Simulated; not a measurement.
In doubt: masses and optical values from hybrid runs of this build are listed as unsure (in some of the runs), which bears on the screening that GW takes from such a start.

System: VBiO4 (Clinobisvanite).

```
V Bi O
1.0
     3.62358   -5.84860    0.00000
     3.62358    5.84860    0.00000
    -3.55001    0.00000    3.64739
V Bi O
2 2 8
Cartesian
  0.9611 -4.3280 2.7355
  2.7361 4.3280 0.9118
  0.9611 1.5616 2.7355
  2.7361 -1.5616 0.9118
  2.4175 -3.4132 2.3300
  -0.4954 -3.4132 3.1411
  1.2796 3.4132 1.3174
  4.1926 3.4132 0.5063
  2.3896 -0.5930 3.2082
  -0.4675 -0.5930 2.2628
  1.3076 0.5930 0.4391
  4.1646 0.5930 1.3846
```

The cell and positions come from the Crystallography Open Database and are kept as given unless a step says otherwise. Spin-orbit coupling is left out unless a run names it. PAW set soft_2, made with PBE.

Gaps computed with an electronic-structure code without a self-energy: HSE06 3.36 eV and r2SCAN 2.48 eV.

Estimate the G0W0@HSE06 gap with 4×4×4 mesh, 847 empty bands, screening to 180 eV, default PAW files.

About 3.98 eV: on its mesh the run moves the gap from 3.49 eV by +0.49 eV. Among the scalar-relativistic levels given, HSE06 is nearest (−0.62 eV). Bands and cutoff are finite, so the gap is not at the basis limit. The miss can reach some tenths of an eV and take either sign; the mesh is an error of its own. Where an edge is built on 6p states of lead, bismuth or thallium, scalar-relativistic gaps usually stand too wide, by a few tenths to over one eV. The runs have no spin polarisation. For a closed low-spin shell that is the natural state; where a d or f shell is open it is a constraint, and the gap is then not the crystal's own. With d states at the gap, one-shot GW leans hard on its start. The many-body steps are scalar-relativistic: spin-orbit coupling is not in them.

What the underlying runs cost (VBiO4, 12 atoms), all on 1 × NVIDIA H100 80GB HBM3 (shared by up to 6 runs) with 3 threads of AMD EPYC 7R13 (Zen 3), shared host:

| run | level | k-mesh | cutoff | empty bands | screening cutoff | frequencies | wall time |
| --- | --- | --- | --- | --- | --- | --- | --- |
| SCF and bands | HSE06 | 4×4×4 | 420 eV | – | – | – | 77 s |
| SCF and bands | r2SCAN | 6×6×6 | 500 eV | – | – | – | 21 s |
| G0W0 | HSE06 | 4×4×4 | 420 eV | 847 | 180 eV | contour deformation | 9.6 min |

[Paths, hosts, dates, memory and timing lines, banners, echoed tables and standing remarks are left out of the program output.]

[Logs are printed without paths, hosts, clocks, repeated set-up lines and the standing remarks that a program may print on its own settings, such as how far it seeks lower states.]

[Runs of the session that timed out or met a known fault of the program may be left out.]

[Cells called generated may have been cut or substituted from an entry of the Crystallography Open Database or the Materials Project.]

[Hosts, paths, dates, database ids (printed as entryN), source tags and the programs' standing remarks are cut or masked in the printed files.]
